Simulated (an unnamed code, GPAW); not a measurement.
# How NaTaSe2 (model structure) absorbs and reflects light, part 2 of 2

Aim: the dielectric function of NaTaSe2 (model structure), and the optical constants that follow from it. The cell was made here by substitution or stacking, whether or not such a phase is known. It was built so: All S replaced by Se and V replaced by Ta in the R3m structure of NaVS2. The cell is first relaxed with the unnamed code.

GPAW 26.7.0; DFT, PBE, plane-wave PAW (GPAW data sets), scalar-relativistic, RPA, optical limit.

So far: Starting point; Relaxation.

## Step 3: Ground state

The self-consistent density comes first; it also tells whether there is a gap, which decides the occupations and the need for a Drude term.

This step: DFT, PBE, plane-wave PAW (GPAW data sets), scalar-relativistic, ground state (GPAW 26.7.0).

Input file gs.py:

```python
from ase import Atoms
from ase.dft.bandgap import bandgap
from gpaw import GPAW, PW, FermiDirac

atoms = Atoms(['Ta', 'Se', 'Se', 'Na'],
              cell=[[1.785363421683, 1.030780052110, 7.661770996900],
                    [-1.785363421683, 1.030780052110, 7.661770996900],
                    [0.000000000000, -2.061560104220, 7.661770996900]],
              scaled_positions=[[0.998488295600, 0.998488295600, 0.998488295600],
                                [0.593134509500, 0.593134509500, 0.593134509500],
                                [0.403714880800, 0.403714880800, 0.403714880800],
                                [0.164662314200, 0.164662314200, 0.164662314200]],
              pbc=[True, True, True])
atoms.calc = GPAW(mode=PW(500), xc='PBE', kpts={'size': (7, 7, 7), 'gamma': True},
                  occupations=FermiDirac(0.05), maxiter=150, txt='gs.txt')
print('energy (eV)', atoms.get_potential_energy())
print('Fermi level (eV)', atoms.calc.get_fermi_level())
print('valence electrons', atoms.calc.get_number_of_electrons())
print('gap (eV)', bandgap(atoms.calc, output=None)[0])
print('direct gap (eV)', bandgap(atoms.calc, direct=True, output=None)[0])
atoms.calc.write('gs.gpw')
```

Started as:

```bash
$ OMP_NUM_THREADS=1 python gs.py
```

Numbers of over 12 decimals in the logs are rounded to 6 here.

Output:

```text
__  _  _
 | _ |_)|_||  |
 |__||  | ||/\| - 26.7.0

Versions:
  Python: 3.12.14
  ASE:    3.29.0
  Numpy:  2.5.5
  Scipy:  1.18.1
  Libxc:  7.0.0

Input parameters:
  mode=PW(ecut=500.0),
  kpts=MonkhorstPack(size=(7, 7, 7), gamma=True),
  maxiter=150,
  occupations=Occupations(name='fermi-dirac', width=0.05, fixmagmom=False),
  xc=XC(name='PBE')

Diagonalizing LCAO Hamiltonian
Converting LCAO to pw mode

       Ta

       Se

       Se

       Na

Atoms  # Å, Bohr magnetons
|   | symbol |         x |         y |         z |    initial magnetic moments |
| 0 |     Ta |  0.000000 | -0.000000 | 22.950566 | ( 0.0000,  0.0000,  0.0000) |
| 1 |     Se | -0.000000 | -0.000000 | 13.633382 | ( 0.0000,  0.0000,  0.0000) |
| 2 |     Se |  0.000000 | -0.000000 |  9.279513 | ( 0.0000,  0.0000,  0.0000) |
| 3 |     Na |  0.000000 |  0.000000 |  3.784815 | ( 0.0000,  0.0000,  0.0000) |

Unit cell  # Å
| periodic |         x |         y |        z |  lengths |    angles |
|      yes |  1.785363 |  1.030780 | 7.661771 | 7.934278 | 26.007993 |
|      yes | -1.785363 |  1.030780 | 7.661771 | 7.934278 | 26.007993 |
|      yes |  0.000000 | -2.061560 | 7.661771 | 7.934278 | 26.007993 |

Number of symmetries: 6
Symmetry operations  # r_c * U_cc + t_c -> r_c
|   | kind |            matrix            |
| 0 |  E   |  1, 0, 0,  0, 1, 0,  0, 0, 1 |
| 1 |  σ   |  1, 0, 0,  0, 0, 1,  0, 1, 0 |
| 2 |  σ   |  0, 1, 0,  1, 0, 0,  0, 0, 1 |
| 3 |  C3  |  0, 1, 0,  0, 0, 1,  1, 0, 0 |
| 4 |  C3  |  0, 0, 1,  1, 0, 0,  0, 1, 0 |
| 5 |  σ   |  0, 0, 1,  0, 1, 0,  1, 0, 0 |

BZ-sampling:
  Number of BZ points: 343
  Number of IBZ points: 44

  Monkhorst-Pack size: [7, 7, 7]
  Monkhorst-Pack shift: [0, 0, 0]

K-points  # in reciprocal-cell coordinates
|     |                                coordinates |     weight |
|   0 | (  0.00000000,   0.00000000,   0.00000000) | 0.00291545 |
|   1 | (  0.14285714,   0.00000000,  -0.14285714) | 0.01749271 |
|   2 | (  0.14285714,   0.00000000,   0.00000000) | 0.01749271 |
|   3 | (  0.14285714,   0.14285714,  -0.14285714) | 0.01749271 |
|   4 | (  0.14285714,   0.14285714,   0.00000000) | 0.01749271 |
|   5 | (  0.14285714,   0.14285714,   0.14285714) | 0.00583090 |
|   6 | (  0.28571429,  -0.14285714,  -0.14285714) | 0.01749271 |
|   7 | (  0.28571429,   0.00000000,  -0.28571429) | 0.01749271 |
|   8 | (  0.28571429,   0.00000000,  -0.14285714) | 0.03498542 |
|   9 | (  0.28571429,   0.00000000,   0.00000000) | 0.01749271 |
| ... |                                            |            |
|  43 | (  0.42857143,   0.42857143,   0.42857143) | 0.00583090 |

Plane wave coefficients: 2205
Cutoff: 500.0 eV

Spin-components: 1 (collinear spins)
Bands:           24
Projectors:      21
Spin-degeneracy: 2
Datatype:        complex128

Parallelization:
  kpt:    1
  domain: 1
  band:   1

Density:
  Valence electrons: 32.0
  Components: 1
  Grid points: [42 42 42]
  Charge: 0.0  # |e|

Potential:
  Grid points: [42 42 42]

species:
  Ta:
    name:    Tantalum
    id:
    Z:       73.0
    valence: 13
    core:    60
    charge:  0.0  # [|e|]
    compensation charges:
      type: gauss
      rc: 0.42  # [Å]
      lmax: 2
    cutoffs:
      filter: 2.36  # [Å]
      core: 3.45  # [Å]
    projectors
    | kind |    occ | energy [eV] | rcut [Å] |
    |   5s |  2.000 |     -72.790 |    1.365 |
    |   6s |  2.000 |      -5.429 |    1.365 |
    |   5p |  6.000 |     -39.427 |    1.349 |
    |   6p |  0.000 |      -1.396 |    1.349 |
    |   5d |  3.000 |      -3.603 |    1.307 |
    |    d |        |      23.609 |    1.307 |

    Using partial waves for Ta as LCAO basis

  Se:
    name:    Selenium
    id:
    Z:       34.0
    valence: 6
    core:    28
    charge:  0.0  # [|e|]
    compensation charges:
      type: gauss
      rc: 0.27  # [Å]
      lmax: 2
    cutoffs:
      filter: 1.77  # [Å]
      core: 2.67  # [Å]
    projectors
    | kind |    occ | energy [eV] | rcut [Å] |
    |   4s |  2.000 |     -17.277 |    0.847 |
    |   4p |  4.000 |      -6.512 |    1.005 |
    |    s |        |       9.935 |    0.847 |
    |    p |        |      20.699 |    1.005 |
    |    d |        |       0.000 |    0.847 |

    Using partial waves for Se as LCAO basis

  Na:
    name:    Sodium
    id:
    Z:       11.0
    valence: 7
    core:    4
    charge:  0.0  # [|e|]
    compensation charges:
      type: gauss
      rc: 0.37  # [Å]
      lmax: 2
    cutoffs:
      filter: 2.17  # [Å]
      core: 2.59  # [Å]
    projectors
    | kind |    occ | energy [eV] | rcut [Å] |
    |   3s |  1.000 |      -2.744 |    1.201 |
    |   2p |  6.000 |     -28.672 |    1.217 |
    |   3p |  0.000 |      -0.743 |    1.217 |
    |    s |        |      24.468 |    1.201 |
    |    d |        |       0.000 |    1.238 |

    Using partial waves for Na as LCAO basis

Reference energy: -560798.116160  # eV

eigensolver:
  PPCG
  Converge bands: occupied
  niter=2

density mixing:
  MSR1-Mixer
  Pratt-step length: 0.05
  Maximum mixing coefficient: 0.75
  Old densities: 10
  SVD Regularization: 0.005
  Good broyden scale: 1.0
  Trust region scale: 1.0
  Backstep threshold: 4.0
  History deletion threshold: 6.0
  Fourier metric: weight=20.0, sigma=0.015

occupation numbers:
  Fermi-Dirac:
    width: 0.0500  # eV

poisson solver:
  ecut: 4000.0  # eV

xc functional:
  name: PBE with 2 nearest neighbor stencil

convergence criteria:
- Maximum [total energy] change in last 3 cyles: 0.0005 eV / valence electron
- Maximum integral of absolute [dens]ity change: 0.0001 electrons / valence electron
- Maximum integral of absolute [eigenst]ate change: 4e-08 eV^2 / valence electron
maximum number of iterations: 150

SCF iterations
|iter     |      energy | eigst |  dens |
|iter:   1||  -21.641137 | -0.03 |       |
|iter:   2||  -21.573081 | -2.19 | -1.26 |
|iter:   3||  -21.346083 | -1.57 | -1.30 |
|iter:   4||  -21.361576 | -2.03 | -1.75 |
|iter:   5||  -21.326466 | -2.51 | -1.85 |
|iter:   6||  -21.326526 | -3.60 | -2.25 |
|iter:   7||  -21.326605c| -4.85 | -3.03 |
|iter:   8||  -21.326554c| -5.51 | -3.31 |
|iter:   9||  -21.326554c| -7.10 | -3.86 |
|iter:  10||  -21.326554c| -8.04c| -4.46c|

Converged in 10 steps
Energy contributions relative to reference atoms: (reference = -560798.116160)

Energy contributions:
  Kinetic:          22.752806
  Coulomb:         -22.320590
  Zero:             -0.351297
  External:          0.000000
  Xc:              -21.402900
  Entropy:          -0.009146
  Spinorbit:         0.000000
  ----------------------------
  Free energy:     -21.331127
  Extrapolated:    -21.326554

dipole moment: (0.000000, -0.000000, 70.840964)  # |e|*Ang

Fermi level: 7.499
Eigenvalues  # (at kpt = [0.000, 0.000, 0.000])
| band index |      eig [eV] | occ [0-2] |
|          0 |       -61.370 |     2.000 |
|        ... |               |           |
|         10 |         3.936 |     2.000 |
|         11 |         3.936 |     2.000 |
|         12 |         4.284 |     2.000 |
|         13 |         6.318 |     2.000 |
|         14 |         6.371 |     2.000 |
|         15 |         6.371 |     2.000 |
|         16 |         7.358 |     1.887 |
|         17 |         7.358 |     1.887 |
|         18 |         9.083 |     0.000 |
|         19 |        10.528 |     0.000 |
|         20 |        10.528 |     0.000 |
|         21 |        11.838 |     0.000 |
|         22 |        13.604 |     0.000 |
|         23 |        16.016 |     0.000 |

No gap
No difference between direct/indirect transitions

--- standard output ---
energy (eV) -21.326554
Fermi level (eV) 7.498908
valence electrons 32.0
gap (eV) 0.0
direct gap (eV) 0.0
```

This step gave:

```
energy       : -21.33 eV
Fermi energy : 7.499 eV
electrons    : 32
```

There are states at the Fermi level within the smearing, so the occupations stay smeared and the carriers get a Drude term.

## Step 4: Bands for the response

At the fixed density, many empty bands are solved on the mesh of the response, since the spectrum sums over them.

This step: DFT, PBE, plane-wave PAW (GPAW data sets), scalar-relativistic, bands at fixed density (GPAW 26.7.0).

Input file nscf.py:

```python
from ase.dft.bandgap import bandgap
from gpaw import GPAW, FermiDirac

calc = GPAW('gs.gpw').fixed_density(kpts={'size': (10, 10, 10), 'gamma': True}, nbands=63, convergence={'bands': 57},
                                    occupations=FermiDirac(0.05), txt='nscf.txt')
print('gap (eV)', bandgap(calc, output=None)[0])
print('direct gap (eV)', bandgap(calc, direct=True, output=None)[0])
print('top band over the Fermi level (eV)', min(calc.get_eigenvalues(kpt=k)[56] for k in range(len(calc.get_ibz_k_points()))) - calc.get_fermi_level())
calc.write('full.gpw', mode='all')
```

Started as:

```bash
$ OMP_NUM_THREADS=1 python nscf.py
```

Output:

```text
Diagonalizing LCAO Hamiltonian
Converting LCAO to pw mode
convergence criteria:
- Maximum integral of absolute [eigenst]ate change: 4e-08 eV^2 / valence electron
maximum number of iterations: 150

SCF iterations
|iter     |      energy | eigst |  dens |
|iter:   1||             | +3.48 |       |
|iter:   2||             | +2.25 |       |
|iter:   3||             | +1.09 |       |
|iter:   4||             | -0.22 |       |
|iter:   5||             | -1.13 |       |
|iter:   6||             | -2.15 |       |
|iter:   7||             | -2.94 |       |
|iter:   8||             | -3.96 |       |
|iter:   9||             | -4.76 |       |
|iter:  10||             | -5.75 |       |
|iter:  11||             | -6.52 |       |
|iter:  12||             | -7.10 |       |
|iter:  13||             | -7.51c|       |
SCF steps: 13
  __  _  _
 | _ |_)|_||  |
 |__||  | ||/\| - 26.7.0

Versions:
  Python: 3.12.14
  ASE:    3.29.0
  Numpy:  2.5.5
  Scipy:  1.18.1
  Libxc:  7.0.0

Input parameters:
  mode=PW(ecut=500.0),
  convergence={'bands': 57},
  gpts=array([42, 42, 42]),
  kpts=MonkhorstPack(size=(10, 10, 10), gamma=True),
  maxiter=150,
  nbands=63,
  occupations=Occupations(name='fermi-dirac', width=0.05, fixmagmom=False),
  parallel={},
  xc=XC(name='PBE')

--- standard output ---
gap (eV) 0.0
direct gap (eV) 0.0
top band over the Fermi level (eV) 26.929531
```

## Step 5: Dielectric function, RPA

Transitions between filled and empty bands, summed over the zone, give the optical response, so mesh, band count and broadening shape it.

The induced potential is part of this response.

This step: DFT, PBE, plane-wave PAW (GPAW data sets), scalar-relativistic, RPA, optical limit (GPAW 26.7.0).

Input file df.py:

```python
from gpaw.response.df import DielectricFunction

df = DielectricFunction('full.gpw', frequencies={'type': 'nonlinear', 'domega0': 0.03, 'omega2': 8},
                        ecut=60,
                        eta=0.1,
                        nbands=57,
                        rate=0.1,
                        txt='df.txt')
for direction in ['x', 'z']:
    df.get_dielectric_function(xc='RPA', direction=direction, filename=f'df_{direction}.csv')
```

Started as:

```bash
$ OMP_NUM_THREADS=1 python df.py
```

Output:

```text
Using integrator: PointIntegrator
NonLinearFrequencyDescriptor(from 0.000 to 99.342 eV, 540 points)
Nonperiodic BCs:  [False False False]
Using integrator: PointIntegrator
NonLinearFrequencyDescriptor(from 0.000 to 99.342 eV, 540 points)
Nonperiodic BCs:  [False False False]
Using integrator: PointIntegrator

Calculating chi0 body with:
    Ground state adapter containing:
    Number of spins: 1
    Number of kpoints: 1000
    Number of irreducible kpoints: 116
    Number of completely occupied states: 15
    Number of partially occupied states: 18

    Linear response parametrization:
    q_c: [0.0, 0.0, 0.0]
    Number of frequency points: 540
    Planewave cutoff: 60.0
    Number of bands: 57
    Number of planewaves: 87
    Broadening (eta): 0.1

Integrating chi0 body.

Symmetries of q_c:
    Direct symmetries (Uq -> q): 6
    Indirect symmetries (TUq -> q): 6
In total 12 allowed symmetries.

116 groups of equivalent kpoints. 88.4% reduction.

Integral kind: spectral function

Calculating chi0 optical extensions with:
    Ground state adapter containing:
    Number of spins: 1
    Number of kpoints: 1000
    Number of irreducible kpoints: 116
    Number of completely occupied states: 15
    Number of partially occupied states: 18

    Linear response parametrization:
    Number of frequency points: 540
    Planewave cutoff: 60.0
    Number of bands: 57
    Number of planewaves: 87
    Broadening (eta): 0.1
Integrating chi0 head and wings.

Symmetries of q_c:
    Direct symmetries (Uq -> q): 6
    Indirect symmetries (TUq -> q): 6
In total 12 allowed symmetries.

116 groups of equivalent kpoints. 88.4% reduction.

Integral kind: spectral function wings

Calculating drude chi0 with:
    Number of frequency points:540
    Plasma frequency decay rate: 0.1 eV

    Ground state adapter containing:
    Number of spins: 1
    Number of kpoints: 1000
    Number of irreducible kpoints: 116
    Number of completely occupied states: 15
    Number of partially occupied states: 18

Symmetries of q_c:
    Direct symmetries (Uq -> q): 6
    Indirect symmetries (TUq -> q): 6
In total 12 allowed symmetries.

116 groups of equivalent kpoints. 88.4% reduction.

Integral kind: intraband
Plasma frequency:
[[2.49+0.j 0.  +0.j 0.  -0.j]
 [0.  +0.j 2.49+0.j 0.  -0.j]
 [0.  -0.j 0.  -0.j 1.63-0.j]]
```

This step gave:

```
centre of weight of the strongest loss peak in the window : 18.49 eV
```

The Im ε has structure finer than the step of the table below, so its rows give means over 1 eV, whole bins alone (the curve runs from 0.305 to 21.9 eV). Peaks (eV: height): E ∥ x 1.6: 7.14, 5.0: 7.63, 5.9: 8.16, 6.3: 7.86.

Sum at mesh points, not converged in k. Table of Im ε by photon energy; means over each step:

```csv
photon energy (eV),E ∥ x,E ∥ z
1,17.8,9.90
2,4.80,3.18
3,3.97,2.75
4,4.90,2.72
5,6.62,2.94
6,7.36,3.04
7,5.72,4.76
8,3.89,4.88
9,3.39,4.51
10,2.44,3.40
11,1.98,2.14
12,1.62,1.77
13,1.30,1.32
14,1.00,1.31
15,0.907,1.23
16,0.731,1.14
17,0.513,1.03
18,0.456,0.925
19,0.351,0.750
20,0.319,0.597
21,0.269,0.541
```

Values under 1 per cm are given as 1; sum at mesh points, not converged in k. Absorption coefficient against photon energy:

```csv
photon energy (eV),E ∥ x (1/cm),E ∥ z (1/cm)
0.492,3.1e5,2.0e5
1.010,3.5e5,2.0e5
1.486,2.6e5,1.7e5
1.985,2.3e5,1.4e5
2.508,2.5e5,2.0e5
3.018,2.6e5,2.0e5
3.510,3.6e5,2.5e5
3.980,4.5e5,3.0e5
4.516,4.9e5,3.1e5
4.981,7.7e5,4.1e5
5.515,8.1e5,3.7e5
6.021,1.0e6,4.3e5
6.494,1.3e6,5.7e5
6.985,1.3e6,8.0e5
7.496,1.3e6,9.8e5
8.026,1.4e6,1.1e6
8.516,1.1e6,1.2e6
9.023,1.3e6,1.3e6
9.483,1.4e6,1.5e6
10.026,1.4e6,1.4e6
10.519,1.2e6,1.4e6
11.029,1.3e6,1.3e6
11.479,1.3e6,1.3e6
12.023,1.4e6,1.3e6
12.504,1.3e6,1.2e6
13.000,1.3e6,1.1e6
13.512,1.3e6,1.0e6
14.040,1.1e6,1.0e6
14.493,1.2e6,1.2e6
14.960,1.2e6,1.1e6
15.536,1.2e6,1.1e6
16.031,1.1e6,1.1e6
16.541,1.0e6,1.2e6
16.959,8.8e5,1.1e6
17.496,8.5e5,1.1e6
18.049,8.2e5,1.2e6
18.504,7.3e5,1.1e6
18.969,5.9e5,1.0e6
19.447,5.9e5,1.1e6
20.061,5.4e5,9.0e5
20.438,5.0e5,9.2e5
20.953,4.9e5,9.2e5
21.482,3.9e5,8.9e5
```

Sum at mesh points, not converged in k. Reflectivity at normal incidence against photon energy; read off at these points:

```csv
photon energy (eV),E ∥ x (%),E ∥ z (%)
0.50,74.1,60.7
1.00,61.7,37.6
1.50,33.6,20.2
2.00,20.0,13.0
2.50,20.5,16.4
3.00,19.3,14.7
3.50,24.5,16.7
4.00,24.3,15.8
4.50,25.3,15.9
5.00,31.3,17.7
5.50,29.3,14.7
6.00,33.3,16.9
6.50,37.5,20.3
7.00,36.7,22.8
7.50,34.3,25.0
8.00,38.2,24.4
8.50,26.8,25.4
9.00,30.4,26.2
9.35,36.5,29.1
9.50,33.8,31.9
9.75,31.7,33.5
10.00,38.2,30.9
10.50,29.4,31.9
11.00,31.1,28.3
11.50,29.0,23.7
12.00,32.2,24.5
12.10,33.1,24.0
12.50,29.5,23.6
13.00,28.1,18.1
13.50,29.2,15.5
14.00,26.0,12.3
14.50,24.6,15.4
15.00,22.8,14.8
15.50,21.2,13.7
15.93,30.0,14.0
16.00,29.2,13.8
16.50,24.7,14.5
17.00,21.7,13.5
17.50,19.1,13.7
18.00,16.1,13.8
18.50,16.7,16.7
19.00,11.6,11.8
19.50,10.3,15.2
20.00,9.13,13.7
20.50,7.92,11.1
21.00,7.48,11.2
21.50,5.81,11.3
```

Sum at mesh points, not converged in k. Table of loss function −Im 1/ε at q → 0 by energy loss; read off at these points:

```csv
energy loss (eV),E ∥ x,E ∥ z
0.50,0.0161,0.0362
1.00,0.0547,0.101
1.50,0.148,0.216
2.00,0.241,0.185
2.50,0.141,0.153
3.00,0.132,0.141
3.50,0.0944,0.123
4.00,0.114,0.144
4.50,0.0975,0.132
5.00,0.107,0.144
5.50,0.122,0.148
6.00,0.138,0.126
6.50,0.135,0.119
7.00,0.175,0.147
7.50,0.211,0.160
8.00,0.223,0.185
8.50,0.302,0.221
9.00,0.305,0.214
9.50,0.320,0.219
10.00,0.316,0.291
10.50,0.458,0.360
11.00,0.432,0.465
11.50,0.483,0.481
12.00,0.479,0.552
12.50,0.645,0.688
13.00,0.630,0.761
13.50,0.749,0.807
14.00,0.933,0.713
14.50,0.957,0.696
15.00,1.01,0.859
15.50,1.08,0.837
16.00,1.29,0.872
16.50,1.62,0.902
17.00,2.09,0.959
17.50,2.07,1.05
17.61,2.19,1.02
18.00,1.99,1.04
18.50,2.41,1.28
18.62,2.50,1.35
19.00,2.11,1.25
19.50,1.91,1.39
20.00,1.78,1.69
20.50,1.58,1.51
21.00,1.50,1.60
21.50,1.15,1.70
```

The Im ε, E ∥ x has structure finer than the step of the table below, so its rows give means over 1 eV, whole bins alone (the curve runs from 0.305 to 21.9 eV). Peaks (eV: height): without local fields 1.6: 7.26, 4.9: 9.00, 5.8: 9.21, 6.3: 8.68, 8.6: 4.44; with local fields 1.6: 7.14, 5.0: 7.63, 5.9: 8.16, 6.3: 7.86.

Sum at mesh points, not converged in k. The Im ε, E ∥ x by photon energy; means over each step:

```csv
photon energy (eV),without local fields,with local fields
1,17.8,17.8
2,4.94,4.80
3,4.14,3.97
4,5.29,4.90
5,7.67,6.62
6,8.20,7.36
7,5.81,5.72
8,4.01,3.89
9,3.93,3.39
10,3.00,2.44
11,2.45,1.98
12,1.79,1.62
13,1.38,1.30
14,1.06,1.00
15,0.892,0.907
16,0.606,0.731
17,0.429,0.513
18,0.345,0.456
19,0.277,0.351
20,0.241,0.319
21,0.195,0.269
```

Optical constants at common wavelengths, from n + ik = √ε:

```csv
wavelength (nm),n x,k x,R (%) x,1/α x,n z,k z,R (%) z,1/α z
1550,2.43,4.225,67.2,29 nm,1.84,2.368,46.1,52 nm
800,1.96,1.817,35.0,35 nm,1.79,1.086,20.1,59 nm
633,1.55,1.227,22.6,41 nm,1.73,0.752,13.7,67 nm
532,2.04,0.957,19.7,44 nm,2.05,0.789,17.4,54 nm
365,2.45,0.840,22.3,35 nm,2.03,0.625,15.2,46 nm
308,2.33,1.077,23.9,23 nm,1.97,0.710,15.4,35 nm
193,2.00,1.919,36.9,8.0 nm,2.22,0.844,19.8,18 nm
```

A polished face would reflect 18 % of daylight and look grey (CIE x = 0.307, y = 0.327 under D65).

## Step 6: What came out

```yaml
centre_of_weight_of_the_strongest_loss_peak_in_the_window_first_axis: 18.5 eV
```

**Reading.** At this level (PBE, RPA) NaTaSe2 is a metal. The mesh is too coarse to trust the carriers' weight, the reflectivity or the colour to better than tens of per cent. The cell shrank by 1.1 % in volume. A polished face would reflect 18 % of daylight and look grey (CIE x = 0.307, y = 0.327 under D65). The carriers' damping of 0.1 eV is typed, not computed; it shapes the response at the lowest energies. The run has no spin polarisation; magnetic order or correlation, untested here, could change the spectrum. Spin-orbit coupling is left out although heavy atoms are present. In this version of GPAW the matrix elements of the optical limit are incomplete, which can lower ε − 1 by up to a tenth where first-row anions or d states rule, and shift it by more in d metals. GPAW's carrier term has the form −ωp²/(ω + i·rate)², which damps like twice the rate and fails at low energy, so the curves leave the lowest energies out. The sum runs over mesh points 0.21 Å⁻¹ apart with no interpolation, so peaks are partly noise of the mesh, and the Drude plasma energy, a sum over the Fermi surface, isn't converged.

[Machine, clock and banner lines and Python warnings are left out of the logs.]

[Logs are printed without paths, hosts, clocks, repeated set-up lines and the standing remarks that a program may print on its own settings, such as how far it seeks lower states.]

[Hosts, paths, dates, database ids (printed as entryN), source tags and the programs' standing remarks are cut or masked in the printed files.]
